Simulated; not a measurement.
# CoTe2 (Mattagamite): which magnetic order is lowest, part 2 of 2

Aim: find out whether CoTe2 (Mattagamite) carries moments, and which collinear order costs least.

Plane-wave spin-polarised DFT; first run at PBEsol with U = 3.5 eV on Co d; each input names its own settings.

So far, largest site moment (μB): step 2 (run 1 (ferro ++)) 1.24; step 3 (order 2, typed as antiferro +−) 1.17; step 4 (run 3 (antiferro q=(1/2,1/2,0) +−+−)) 1.25.

The database entry behind the starting cell is an old determination (1938), so it need not match the best structure at ambient conditions.

### 5. Run 4 (antiferro q=(1/2,0,1/2) +−+−)

Level of this step: PBEsol with U = 3.5 eV on Co d; plane-wave spin-polarised DFT, collinear, default PAW files, self-consistent single point.

A self-consistent run from these starting moments shows which magnetic state they lead to.

The shells start from the occupation matrices of the lowest run so far, in the hope that the orders share one orbital state.

This order needs a doubled cell of 12 atoms.

This run holds the same structure in another cell (b 8.232 → 6.298 Å, c 3.882 → 6.570 Å, β 90.0 → 36.2°, γ 49.9 → 90.0°).

input.yaml reads:

```yaml
crystal:
  lattice:
    - [10.602, 0.0, 0.0]
    - [0.0, 6.298, 0.0]
    - [5.301, 0.0, 3.882]
  atoms:
    - { symbol: Co, position: [0.0, 0.0, 0.0], spin: 3.0 }
    - { symbol: Co, position: [0.5, 0.0, 0.0], spin: -3.0 }
    - { symbol: Co, position: [0.0, 0.5, 0.5], spin: 3.0 }
    - { symbol: Co, position: [0.5, 0.5, 0.5], spin: -3.0 }
    - { symbol: Te, position: [0.11, 0.36, 0.0] }
    - { symbol: Te, position: [0.61, 0.36, 0.0] }
    - { symbol: Te, position: [0.89, 0.86, 0.5] }
    - { symbol: Te, position: [0.39, 0.86, 0.5] }
    - { symbol: Te, position: [0.39, 0.64, 0.0] }
    - { symbol: Te, position: [0.89, 0.64, 0.0] }
    - { symbol: Te, position: [0.11, 0.14, 0.5] }
    - { symbol: Te, position: [0.61, 0.14, 0.5] }
magnetization:
  spin_polarized: true
kpoints:
  mp_grid: { grid: [4, 4, 6] }
hamiltonian:
  xc: pbesol
  hubbard:
    occupation_matrices:
      a0_more:
        matrix:
          - [0.933, 0.0, 0.0, -0.0271, 0.0382]
          - [0.0, 0.9032, 0.0288, 0.0, 0.0]
          - [0.0, 0.0288, 0.9356, 0.0, 0.0]
          - [-0.0271, 0.0, 0.0, 0.9341, 0.0256]
          - [0.0382, 0.0, 0.0, 0.0256, 0.9188]
      a0_less:
        matrix:
          - [0.8198, 0.0, 0.0, -0.1406, 0.2153]
          - [0.0, 0.4182, 0.2652, 0.0, 0.0]
          - [0.0, 0.2652, 0.7718, 0.0, 0.0]
          - [-0.1406, 0.0, 0.0, 0.7657, 0.2078]
          - [0.2153, 0.0, 0.0, 0.2078, 0.609]
      a1_more:
        matrix:
          - [0.933, 0.0, 0.0, -0.0271, -0.0382]
          - [0.0, 0.9032, -0.0288, 0.0, 0.0]
          - [0.0, -0.0288, 0.9356, 0.0, 0.0]
          - [-0.0271, 0.0, 0.0, 0.9341, -0.0256]
          - [-0.0382, 0.0, 0.0, -0.0256, 0.9188]
      a1_less:
        matrix:
          - [0.8198, 0.0, 0.0, -0.1406, -0.2153]
          - [0.0, 0.4182, -0.2652, 0.0, 0.0]
          - [0.0, -0.2652, 0.7718, 0.0, 0.0]
          - [-0.1406, 0.0, 0.0, 0.7657, -0.2078]
          - [-0.2153, 0.0, 0.0, -0.2078, 0.609]
    sites:
      - { site: 0, l: d, u_eff: 3.5, starting_ns: [{ spin: up, occupation_matrix: a0_more }, { spin: down, occupation_matrix: a0_less }] }
      - { site: 1, l: d, u_eff: 3.5, starting_ns: [{ spin: up, occupation_matrix: a0_less }, { spin: down, occupation_matrix: a0_more }] }
      - { site: 2, l: d, u_eff: 3.5, starting_ns: [{ spin: up, occupation_matrix: a1_more }, { spin: down, occupation_matrix: a1_less }] }
      - { site: 3, l: d, u_eff: 3.5, starting_ns: [{ spin: up, occupation_matrix: a1_less }, { spin: down, occupation_matrix: a1_more }] }
scf:
  occupations: { method: fermi_dirac, width: 0.1 }
  lower_state_search: "off"
checkpoint:
  write: ground.run
  compress: false
  write_wavefunctions: false
  write_every: 100000
```

Command:

```console
dft run input.yaml --threads 8 --pin off --max-ram 15360MiB --backend cpu --events-out ev --progress --plain --runs-dir out
```

Numbers of over 12 decimals in the logs are rounded to 6 here.

The program printed:

```text
[...]
Crystal: 12 atoms, lattice volume = 259.207 Å³
Basis set: ecut = 420 eV, 5069 PW (Γ)
Bands: 125, of which v1, the nominal top of the filled ones, is band 98 counted from 1 (97 counted from 0)
Symmetry: 4 space group operations
[...]
k-points: 42 of 96
[...]
Starting moments: Σ|m| = 12 μB on 4 of 12 sites
[...]
Free energy (F): -75578.016062 eV
[...]
Internal energy: -75577.833735 eV  (E = F + TS)
E sigma→0 (E₀):  -75577.924899 eV
Entropy (-TS):   -0.182328 eV (-15.194 meV/atom)
Fermi energy:    13.220160 eV
[...]
--- Specified on-site occupations, and those of the state reported ---
  electrons in the specified blocks: 32.0368 specified, 32.0559 found
[...]
Occupation matrices written to <dir>
[key lines of the parts left out:]
SCF converged after 17 iterations
Magnetization: 0.0000 μB (98.0000 up, 98.0000 down)
```

Wall time 30 s (8 threads of Intel Xeon at 2.70GHz, shared host); peak memory 3 GiB.

The run ends antiferromagnetic, with moments up to 1.21 μB, 38.3 meV an atom above the first run in free energy.

### 6. Order 5, typed as antiferro q=(0,1/2,0) +−+−

A self-consistent run from these starting moments shows which magnetic state they lead to.

To compare like with like, the orbital state of the lowest run so far is carried over.

The cell is doubled to 12 atoms to hold this order.

This run holds the same structure in another cell (a 10.602 → 5.301 Å, b 6.298 → 12.596 Å, c 6.570 → 3.882 Å, β 36.2 → 90.0°).

input.yaml, the sections that differ from step 5:

```yaml
crystal:
  lattice:
    - [5.301, 0.0, 0.0]
    - [0.0, 12.596, 0.0]
    - [0.0, 0.0, 3.882]
  atoms:
    - { symbol: Co, position: [0.0, 0.0, 0.0], spin: 3.0 }
    - { symbol: Co, position: [0.0, 0.5, 0.0], spin: -3.0 }
    - { symbol: Co, position: [0.5, 0.25, 0.5], spin: 3.0 }
    - { symbol: Co, position: [0.5, 0.75, 0.5], spin: -3.0 }
    - { symbol: Te, position: [0.22, 0.18, 0.0] }
    - { symbol: Te, position: [0.22, 0.68, 0.0] }
    - { symbol: Te, position: [0.28, 0.43, 0.5] }
    - { symbol: Te, position: [0.28, 0.93, 0.5] }
    - { symbol: Te, position: [0.78, 0.32, 0.0] }
    - { symbol: Te, position: [0.78, 0.82, 0.0] }
    - { symbol: Te, position: [0.72, 0.07, 0.5] }
    - { symbol: Te, position: [0.72, 0.57, 0.5] }
kpoints:
  mp_grid: { grid: [4, 2, 6] }
# magnetization, hamiltonian, scf, checkpoint: as in step 5
```

The program printed:

```text
[...]
Crystal: 12 atoms, lattice volume = 259.207 Å³
Basis set: ecut = 420 eV, 5087 PW (Γ)
Bands: 125, of which v1, the nominal top of the filled ones, is band 98 counted from 1 (97 counted from 0)
Symmetry: 4 space group operations
[...]
k-points: 24 of 48 (time reversal used)
[...]
Starting moments: Σ|m| = 12 μB on 4 of 12 sites
[...]
Free energy (F): -75578.113264 eV
[...]
Internal energy: -75577.920093 eV  (E = F + TS)
E sigma→0 (E₀):  -75578.016678 eV
Entropy (-TS):   -0.193171 eV (-16.098 meV/atom)
Fermi energy:    13.203502 eV
[...]
--- Specified on-site occupations, and those of the state reported ---
  electrons in the specified blocks: 32.0368 specified, 32.0656 found
[...]
Occupation matrices written to <dir>
[key lines of the parts left out:]
SCF converged after 16 iterations
Magnetization: 0.0000 μB (98.0000 up, 98.0000 down)
```

Elapsed: 22 s, on 8 threads; peak memory 2.2 GiB.

The run ends antiferromagnetic, with moments up to 1.19 μB, 30.2 meV an atom above the first run in free energy.

### 7. Order 6, typed as antiferro q=(0,1/2,1/2) +−+−

The shells start from the occupation matrices of the lowest run so far, in the hope that the orders share one orbital state.

The cell is doubled to 12 atoms to hold this order.

This run holds the same structure in another cell (c 3.882 → 7.398 Å, α 90.0 → 31.6°).

Edit input.yaml of step 6 so:

```diff
@@ -4,3 +4,3 @@
     - [0.0, 12.596, 0.0]
-    - [0.0, 0.0, 3.882]
+    - [0.0, 6.298, 3.882]
   atoms:
@@ -8,12 +8,12 @@
     - { symbol: Co, position: [0.0, 0.5, 0.0], spin: -3.0 }
-    - { symbol: Co, position: [0.5, 0.25, 0.5], spin: 3.0 }
-    - { symbol: Co, position: [0.5, 0.75, 0.5], spin: -3.0 }
+    - { symbol: Co, position: [0.5, 0.0, 0.5], spin: 3.0 }
+    - { symbol: Co, position: [0.5, 0.5, 0.5], spin: -3.0 }
     - { symbol: Te, position: [0.22, 0.18, 0.0] }
     - { symbol: Te, position: [0.22, 0.68, 0.0] }
-    - { symbol: Te, position: [0.28, 0.43, 0.5] }
-    - { symbol: Te, position: [0.28, 0.93, 0.5] }
+    - { symbol: Te, position: [0.28, 0.18, 0.5] }
+    - { symbol: Te, position: [0.28, 0.68, 0.5] }
     - { symbol: Te, position: [0.78, 0.32, 0.0] }
     - { symbol: Te, position: [0.78, 0.82, 0.0] }
-    - { symbol: Te, position: [0.72, 0.07, 0.5] }
-    - { symbol: Te, position: [0.72, 0.57, 0.5] }
+    - { symbol: Te, position: [0.72, 0.82, 0.5] }
+    - { symbol: Te, position: [0.72, 0.32, 0.5] }
 magnetization:
@@ -21,3 +21,3 @@
 kpoints:
-  mp_grid: { grid: [4, 2, 6] }
+  mp_grid: { grid: [4, 4, 6] }
 hamiltonian:
```

The program printed:

```text
[...]
Crystal: 12 atoms, lattice volume = 259.207 Å³
Basis set: ecut = 420 eV, 5073 PW (Γ)
Bands: 125, of which v1, the nominal top of the filled ones, is band 98 counted from 1 (97 counted from 0)
Symmetry: 4 space group operations
[...]
k-points: 42 of 96
[...]
Starting moments: Σ|m| = 12 μB on 4 of 12 sites
[...]
Free energy (F): -75577.991876 eV
[...]
Internal energy: -75577.817828 eV  (E = F + TS)
E sigma→0 (E₀):  -75577.904852 eV
Entropy (-TS):   -0.174048 eV (-14.504 meV/atom)
Fermi energy:    13.209397 eV
[...]
--- Specified on-site occupations, and those of the state reported ---
  electrons in the specified blocks: 32.0368 specified, 32.0607 found
[...]
Occupation matrices written to <dir>
[key lines of the parts left out:]
SCF converged after 17 iterations
Magnetization: 0.0000 μB (98.0000 up, 98.0000 down)
```

Elapsed: 32 s, on 8 threads; peak memory 3 GiB.

The run ends antiferromagnetic, with moments up to 1.19 μB, 40.3 meV an atom above the first run in free energy.

### 8. Energies of the orders

Lowest of the starts tried; no proof of the ground state. Ranking, by row:

```
                 typed order        final state  order kept  energy over the lowest (meV an atom)  energy (meV a magnetic atom)  largest moment (μB)  net moment (μB a cell)  atoms
                    ferro ++      ferromagnetic         yes                                     0                             0                1.243                   2.014      6
  antiferro q=(0,1/2,0) +-+-  antiferromagnetic         yes                                 30.23                         90.69                1.189                       0     12
antiferro q=(1/2,1/2,0) +-+-  antiferromagnetic         yes                                 35.25                         105.8                1.248                       0     12
antiferro q=(1/2,0,1/2) +-+-  antiferromagnetic         yes                                 38.33                           115                1.214                       0     12
antiferro q=(0,1/2,1/2) +-+-  antiferromagnetic         yes                                 40.35                           121                1.186                       0     12
                antiferro +-  antiferromagnetic         yes                                 42.24                         126.7                1.172                       0      6
```

### 9. Do the couplings give these energies?

Couplings from a run on the lowest state (constrained moments), the nearest shells, then any above a tenth of the largest J:

```
 pair  distance (Å)  mean J (meV)  range within the shell (meV)
Co–Co          3.88          6.60                             0
Co–Co          4.55          5.95                             0
Co–Co          5.30         0.462                             0
Co–Co          6.30         0.660                             0
Co–Co          6.57          2.00                             0
Co–Co          7.13         0.304                             0
Co–Co          7.40          1.42                             0
Co–Co          7.76          2.73                             0
Co–Co          8.23          1.04                           2.0
```

With E = −Σ J e·e over ordered pairs, summed pair by pair out to 11.41 Å, the orders cost (meV a magnetic atom):

```
                 typed order  self-consistent  from the couplings
                    ferro ++              0.0                 0.0
  antiferro q=(0,1/2,0) +-+-             90.7                77.0
antiferro q=(1/2,1/2,0) +-+-            105.8                84.0
antiferro q=(1/2,0,1/2) +-+-            115.0                99.5
antiferro q=(0,1/2,1/2) +-+-            121.0               105.8
                antiferro +-            126.7               104.4
```

### 10. Summary of results

| Property | Result |
| --- | --- |
| lowest state found | ferromagnetic (typed ferro ++) |
| largest site moment in that state | 1.24 μB |
| net moment a cell in that state | 2.01 μB |
| next state | antiferromagnetic, 90.7 meV a magnetic atom higher |

**Reading.** Of the runs that finished, the ferromagnetic state from the start «ferro ++» lies lowest, with moments up to 1.24 μB, 91 meV a magnetic atom below the next, an antiferromagnetic state. The couplings rank the orders otherwise than the self-consistent runs; why was not tested.

**Limits.** The k meshes of the cells are not all equivalent, which blurs small differences. Only free energies at a smearing of 0.1 eV are compared; with states at the Fermi level the differences shift at zero width. Only 6 distinct end states were reached, which is no proof of the ground state: further patterns and wavevectors are not in the ranking. The cell is a database entry; whether it is the phase that this substance takes at low temperature was not checked, so the results belong to this structure alone. This state has no gap, for one spin at least. Whether the real crystal is a metal was not checked: correlation or a distortion that this level or cell lacks can open a gap in such compounds, and a U can create order in a metal.

[Logs and program files are shortened in this print: banners, set-up blocks, solver, clock and traceback lines can be left out without a mark of their own.]

[Logs are printed without paths, hosts, clocks, repeated set-up lines and the standing remarks that a program may print on its own settings, such as how far it seeks lower states.]

[Hosts, paths, dates, database ids (printed as entryN), source tags and the programs' standing remarks are cut or masked in the printed files.]

[Where a cell is said to come from a database of computed structures, the database is the Materials Project.]
